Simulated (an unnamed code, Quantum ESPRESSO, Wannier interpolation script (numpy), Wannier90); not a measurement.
# FeCo: intrinsic Hall effects, part 3 of 3

Aim: the intrinsic anomalous Hall and Nernst conductivities of FeCo, and how far they are converged.

Quantum ESPRESSO and Wannier90; PBE, plane waves, spinors with spin–orbit coupling; Wannier interpolation.

So far. Step 2 (The state with spin–orbit coupling): The run ends ferromagnetic, in the typed pattern.

## 9. Sums over the zone

Level of this step: Wannier interpolation of PBE plane-wave DFT on spinors with spin-orbit coupling, PseudoDojo norm-conserving fully relativistic potentials; rigid bands, intrinsic parts; majority spin along the axis (Wannier interpolation script (numpy)).

The Berry curvature peaks sharply where spin–orbit coupling splits states near the Fermi energy, so the sum is repeated on finer meshes, and a temperature smooths the occupation step.

A script takes Wannier90's subspace and gauge as they are, with no iterations of its own, and reads the exact spin matrices. Pairs of states closer than 0.02 eV are damped in the spin and orbital sums (the key broadening serves the optics alone). Meshes are rounded to multiples of the Wannier mesh, and the results are averaged over the point group, which imposes its zeros and equalities. Vectors are given as (σ_yz, σ_zx, σ_xy). The axis is that of the majority spin, which the programs print as a positive magnetization (up less down electrons); the magnetic moment of electrons points against their spin, so papers that count along it give the other sign.

Input file berry.in:

```
seed = w
model = wannier90
reduce_mesh = true
fermi_energy = 18.41456
temperature = 100
threads = 2
electrons = 17
moments = 0.000 0.000 2.872  -0.000 0.000 1.821
meshes = 20 20 20  40 40 40  65 65 65
outer_window = 9.12 68.38
frozen_window = 9.12 21.41
broadening = 0.1
plane = -0.5 -0.5 -0.0  1 0 0  0 1 0
plane_points = 61
node_window = 0.2
node_mesh = 14
```

The run is started by

```sh
python berry.py berry.in
```

Output:

```text
Wannier interpolation of Berry-phase quantities

 bands 74, functions 36, k-points 125 (5 5 5), neighbours 6
 states in the outer window: 64 to 73; frozen: 20 to 24
 subspace: Omega_I = 19.6682 A^2 [...]; least singular value of the projections 2.53e-01; [...]; share on the trial orbitals 0.9805
 total spread 36.0282 A^2
   n      centre (A)                     spread (A^2)
   1    1.4285    1.4285    1.4285     1.6540
   2    1.4285    1.4285    1.4285     1.6930
   3    1.4285    1.4285    1.4285     1.5873
   4    1.4285    1.4285    1.4285     1.6297
   5    1.4285    1.4285    1.4285     1.5873
   6    1.4285    1.4285    1.4285     1.6297
[...]
sums are averaged over 16 operations of the point group (8 with time reversal)
 Fermi level of the model for 17 electrons at 100 K: 18.4211 eV (+7 meV from the typed one)
 model ready after 11 s

 anomalous Hall conductivity at the Fermi level (S/cm)
   mesh            T = 0: yz          zx          xy    |  T: yz          zx          xy       seconds   points summed
   20   20   20          0.0         0.0      -327.2  |         0.0         0.0      -309.3      11.6      8000
   40   40   40          0.0         0.0      -549.7  |         0.0         0.0      -392.9      13.6      9375
   65   65   65          0.0         0.0      -217.4  |         0.0         0.0      -245.7      35.0     24500
 mesh 20 20 20: spin Hall z:xy x:yz y:zx       1.0     628.1     805.6; orbital    1689.6    1628.1    1633.3; Nernst   0.000   0.000   0.276
 mesh 40 40 40: spin Hall z:xy x:yz y:zx       7.8     588.1     826.3; orbital    1764.0    1697.7    1625.5; Nernst   0.000   0.000  -0.340
 mesh 65 65 65: spin Hall z:xy x:yz y:zx       1.4     595.7     743.8; orbital    1648.0    1614.8    1572.9; Nernst   0.000   0.000   0.727
 largest part removed by the averaging on the shifted mesh 20 20 20 (noise of model and mesh): ahc 32, shc 170, ohc 51

 at the Fermi level, T = 100 K: states below 17.000, density of states 1.260 /eV a cell
 anomalous Nernst conductivity yz zx xy (A/(m K)):     0.000     0.000     0.727
 plasma energies xx yy zz (eV):    6.448    6.448    6.345
 spin moment of the model (muB):    0.000    0.000    4.615
 orbital moment about the atoms (muB):   0.0000   0.0000   0.1480
 spin Hall conductivity ((hbar/e) S/cm); rows current, columns field
   x         0.0        0.0        0.0
             0.0        0.0      595.7
             0.0     -743.8        0.0
   y         0.0        0.0     -595.7
             0.0        0.0        0.0
           743.8        0.0        0.0
   z         0.0        1.4        0.0
            -1.4        0.0        0.0
             0.0        0.0        0.0
 orbital (atom-centred) Hall conductivity ((hbar/e) S/cm); rows current, columns field
   x         0.0        0.0        0.0
             0.0        0.0     1614.8
             0.0    -1572.9        0.0
   y         0.0        0.0    -1614.8
             0.0        0.0        0.0
          1572.9        0.0        0.0
   z         0.0     1648.0        0.0
         -1648.0        0.0        0.0
             0.0        0.0        0.0
[...]
curvature map on 61 x 61 points: largest |Omega| x y z (A^2)        0.0        0.0        3.3

 touching points of neighbouring bands within 0.2 eV: 11 found (7 s; the search isn't exhaustive)
    k (fractional)              lower band  E-EF (eV)  Chern number
  -0.0113   0.3807   0.0000       19      -0.039 line or unresolved
   0.3807  -0.0113   0.0000       19      -0.039 line or unresolved
  -0.0163  -0.3606   0.0000       19       0.039 line or unresolved
  -0.3606  -0.0163   0.0000       19       0.039 line or unresolved
   0.0000   0.0000   0.4424       20      -0.185 line or unresolved
   0.4400  -0.0408   0.0000       19      -0.194 line or unresolved
  -0.0408   0.4400   0.0000       19      -0.194 line or unresolved
   0.4411   0.0937   0.0000       19      -0.121 line or unresolved
   0.0937   0.4411   0.0000       19      -0.121 line or unresolved
  -0.0142   0.3667   0.0000       19       0.015 line or unresolved
   0.3667  -0.0142   0.0000       19       0.015 line or unresolved

 done after 87 s
```

The job ended after 87 s (2 threads of Arm Neoverse V1, shared host; peak memory 0.59 GiB; 2.6 min of CPU time).

The model follows the run's bands within 1.5 eV of the Fermi energy to 7.9 meV r.m.s. and 86 meV at worst, inside the 50 and 400 meV that were set as limits.

On the meshes from coarse to fine the Hall conductivity along the spin axis at 100 K reads -309, -393 and -246 S/cm. The last step changes it by about 60 %, so the sum is not converged.

On the meshes from coarse to fine the spin Hall component z:xy at 100 K reads 1, 8 and 1 (hbar/e) S/cm. The value is small, and the last step changes it by about 6.

T = 100 K, mesh [65, 65, 65]. The anomalous Hall conductivity, xy by shift of the Fermi energy, zero at the neutral filling:

```csv
shift of the Fermi energy (eV),"anomalous Hall conductivity, xy (S/cm)"
-1.50,1017
-1.40,-163
-1.30,-302
-1.20,-654
-1.10,-373
-1.00,-330
-0.90,255
-0.80,121
-0.65,-111
-0.55,-107
-0.45,-133
-0.35,-109
-0.25,-179
-0.15,-215
-0.05,-173
0.00,-246
0.05,-277
0.15,-304
0.25,28.3
0.35,-737
0.45,-914
0.55,-482
0.65,-30.9
0.80,441
0.90,697
1.00,143
1.10,14.9
1.20,359
1.30,50
1.40,-78.7
1.50,-262
```

T = 100 K, mesh [65, 65, 65]. Table of spin Hall conductivity, z:xy by shift of the Fermi energy, zero at the neutral filling:

shift of the Fermi energy (eV), spin Hall conductivity, z:xy ((hbar/e) S/cm) and a bar from the least value:
```
    -1.50        288 ################
    -1.40        120 #######
    -1.30        180 ###########
    -1.20        126 ########
    -1.10        197 ############
    -1.00        287 ################
    -0.90         92 ######
    -0.80         12 ##
    -0.65         22 ##
    -0.55         35 ###
    -0.45         31 ###
    -0.35         41 ###
    -0.25          0 #
    -0.15        -19 
    -0.05        -10 
     0.00          1 #
     0.05         -5 #
     0.15         66 #####
     0.25        219 #############
     0.35        -17 
     0.45         48 ####
     0.55         -9 #
     0.65        204 ############
     0.80        472 ##########################
     0.90        544 ##############################
     1.00        230 #############
     1.10         59 ####
     1.20         79 #####
     1.30        144 #########
     1.40        194 ###########
     1.50        320 ##################
```

Sign(Ω) log10(1 + |Ω|/Å²), Ω along z of the filled states over k along [1.0, 0.0, 0.0] and k along [0.0, 1.0, 0.0].

Ten even steps from '0' (-0.414) to '9' (0.355), each cell a mean:
```
987665554044444444440455566789
777666665144334433441566666777
666665564355544445553465566666
566655565467655556764565556665
566555555556655556655555555665
556666555555556655555555666655
123345555555555555555555543321
333456555555555555555555654333
445577555555555555555555775544
442465555555555555555555564244
443455565555555555555565554344
443455565555555555555565554344
442465555555555555555555564244
445577555555555555555555775544
333456555555555555555555654333
123345555555555555555555543321
556666555555556655555555666655
566555555556655556655555555665
566655565467655556764565556665
666665564355544445553465566666
777666665144334433441566666777
987665554044444444440455566789
```
Columns: k along [1.0, 0.0, 0.0] from -0.5 to 0.5; rows upwards: k along [0.0, 1.0, 0.0] from -0.5 to 0.5.

Touching points found near the Fermi energy:

| k1 | k2 | k3 | lower band of the model | E - EF (eV) | Chern number (0: line or unresolved) |
| --- | --- | --- | --- | --- | --- |
| -0.0113 | 0.3807 | 0 | 19 | -0.039 | 0 |
| 0.3807 | -0.0113 | 0 | 19 | -0.039 | 0 |
| -0.0163 | -0.3606 | 0 | 19 | 0.039 | 0 |
| -0.3606 | -0.0163 | 0 | 19 | 0.039 | 0 |
| 0 | 0 | 0.4424 | 20 | -0.185 | 0 |
| 0.44 | -0.0408 | 0 | 19 | -0.194 | 0 |
| -0.0408 | 0.44 | 0 | 19 | -0.194 | 0 |
| 0.4411 | 0.0937 | 0 | 19 | -0.121 | 0 |
| 0.0937 | 0.4411 | 0 | 19 | -0.121 | 0 |
| -0.0142 | 0.3667 | 0 | 19 | 0.015 | 0 |
| 0.3667 | -0.0142 | 0 | 19 | 0.015 | 0 |

## 10. Spin Hall conductivity by postw90

postw90 gives one component by its own formula, as a check of size and sign.

Input file w.win:

```
(the same file with)
berry = true
berry_task = shc
shc_method = qiao
berry_kmesh = 15 15 15
shc_alpha = 1
shc_beta = 2
shc_gamma = 3
kubo_adpt_smr = false
kubo_smr_fixed_en_width = 0.1
fermi_energy_min = 17.4146
fermi_energy_max = 19.4146
fermi_energy_step = 0.1
```

The run is started by

```sh
OMP_NUM_THREADS=1 mpirun -n 2 postw90.x w > shc.out
```

Output:

```text
[excerpt: banners, tables of k-points and intermediate centres left out]
                                    SYSTEM
                                    ------
                              Lattice Vectors (Ang)
                    a_1     2.857000   0.000000   0.000000
                    a_2     0.000000   2.857000   0.000000
                    a_3     0.000000   0.000000   2.857000
                   Unit Cell Volume:      23.32012  (Ang^3)
                        Reciprocal-Space Vectors (Ang^-1)
                    b_1     2.199225   0.000000   0.000000
                    b_2     0.000000   2.199225   0.000000
                    b_3     0.000000   0.000000   2.199225
 *----------------------------------------------------------------------------*
 |   Site       Fractional Coordinate          Cartesian Coordinate (Ang)     |
 +----------------------------------------------------------------------------+
 | fe   1   0.50000   0.50000   0.50000   |    1.42850   1.42850   1.42850    |
 | co   1   0.00000   0.00000   0.00000   |    0.00000   0.00000   0.00000    |
 *----------------------------------------------------------------------------*
 *-------------------------------- POSTW90 -----------------------------------*
 |  Number of Wannier Functions               :                36             |
 |  Number of electrons per state             :                 1             |
 |  Scissor shift applied to conduction bands :             0.000             |
 |  Number of valence bands                   :       not defined             |
 |  Fermi energy     :      21 steps from   17.415 to   19.415 eV             |
 |  Output verbosity (1=low, 5=high)          :                 1             |
 |  Timing Level (1=low, 5=high)              :                 1             |
[... cut ...]
 +----------------------------------------------------------------------------+
 | Completeness relation is fully satisfied [Eq. (B1), PRB 56, 12847 (1997)]  |
 +----------------------------------------------------------------------------+
 |                  b_k Vectors (Ang^-1) and Weights (Ang^2)                  |
 |                  ----------------------------------------                  |
 |            No.         b_k(x)      b_k(y)      b_k(z)        w_b           |
 |            ---        --------------------------------     --------        |
 +----------------------------------------------------------------------------+
 |                           b_k Directions (Ang^-1)                          |
 |                           -----------------------                          |
 |            No.           x           y           z                         |
 |            ---        --------------------------------                     |
 +----------------------------------------------------------------------------+
 Reading restart information from file w.chk :
 written on   at 21:05:14 ... done
 Reading overlaps from w.mmn in get_AA_R
 Reading spin matrices from w.spn in get_SS_R : Created
 Reading spin matrices from w.spn in get_SHC_R : Created
 Reading overlaps from w.mmn in get_SHC_R
 Properties calculated in module  b e r r y
   * Spin Hall Conductivity
     Qiao's SHC (Phys.Rev.B 98.214402)
     Fermi energy scan
 Calculation started
 Interpolation grid: 15 15 15
 Using fixed smearing
       fixed smearing width    0.100 eV
 Output data files related to Spin Hall conductivity:
   * w-shc-fermiscan.dat
 All done: postw90 exiting
```

T = 0 K, mesh [15, 15, 15]. The spin Hall conductivity, z:xy by shift of the Fermi energy, zero at the Fermi energy typed for the model:

```
shift of the Fermi energy (eV)  spin Hall conductivity, z:xy ((hbar/e) S/cm)
                        -1.000                                           206
                        -0.900                                           242
                        -0.800                                           275
                        -0.700                                          23.2
                        -0.600                                            37
                        -0.500                                           7.8
                        -0.400                                          38.8
                        -0.300                                           123
                        -0.200                                            25
                        -0.100                                           9.9
                         0.000                                          -2.7
                         0.100                                          10.6
                         0.200                                           108
                         0.300                                          94.5
                         0.400                                          -7.8
                         0.500                                            -6
                         0.600                                          18.2
                         0.700                                           105
                         0.800                                           267
                         0.900                                           207
                         1.000                                           189
```

The scan is centred on the Fermi energy typed for the model. At zero temperature and on this coarse mesh it is a rough check: at zero shift it gives -2.7, and the dense sum at 100 K gave 1.4 for this component. The two also damp close pairs of states differently (0.1 and 0.02 eV), which matters where spin–orbit splittings are that small.

## 11. Results

```yaml
state: ferromagnetic
anomalous_hall_conductivity_at_100_k_yz_zx_xy: 0, 0, -246 S/cm
anomalous_nernst_conductivity_at_100_k: 0, 0, 0.73 A/(m K), in doubt
spin_hall_conductivity_z_xy_spin_current_field_at_100_k: 1 (hbar/e) S/cm
wannier_functions: 36, miss along the path 7.9 meV r.m.s. near the Fermi energy
```

At 100 K the intrinsic Hall conductivity along the spin axis is -246 S/cm (in doubt, see below). The spin Hall conductivity z:xy is 1 (hbar/e) S/cm (in doubt, see below). In doubt: the Hall value (not converged in the mesh), the Nernst value (not converged in the mesh) and the spin Hall value (on the coarsest mesh the averaging over the point group removed a part that isn't small against it). A shift of the Fermi energy by ±0.1 eV moves the largest component between -290 and -173 S/cm, so doping, disorder or another functional can change it much. Narrow spikes in the scan can be artefacts of the mesh. The curvature on the map reaches about 3.3 Å². In the results only the spin Hall component with the spin along the moments is given; where spin–orbit splittings are small, it also hangs on the damping of close pairs (0.02 eV here). Only the intrinsic part is computed; wherever there are carriers, scattering adds side-jump and skew parts of either sign. The typed magnetic state was kept; it was not shown to be the lowest, and a real sample may order otherwise.

[Logs and program files are shortened in this print: banners, set-up blocks, solver, clock and traceback lines can be left out without a mark of their own.]

[Logs are printed without paths, hosts, clocks, repeated set-up lines and the standing remarks that a program may print on its own settings, such as how far it seeks lower states.]

[Hosts, paths, dates, database ids (printed as entryN), source tags and the programs' standing remarks are cut or masked in the printed files.]

[Where a cell is said to come from a database of computed structures, the database is the Materials Project.]

[Lattice constants of own cells that a recipe calls measured were typed without a cited source.]

[This study's Quantum ESPRESSO runs used version 7.5.]
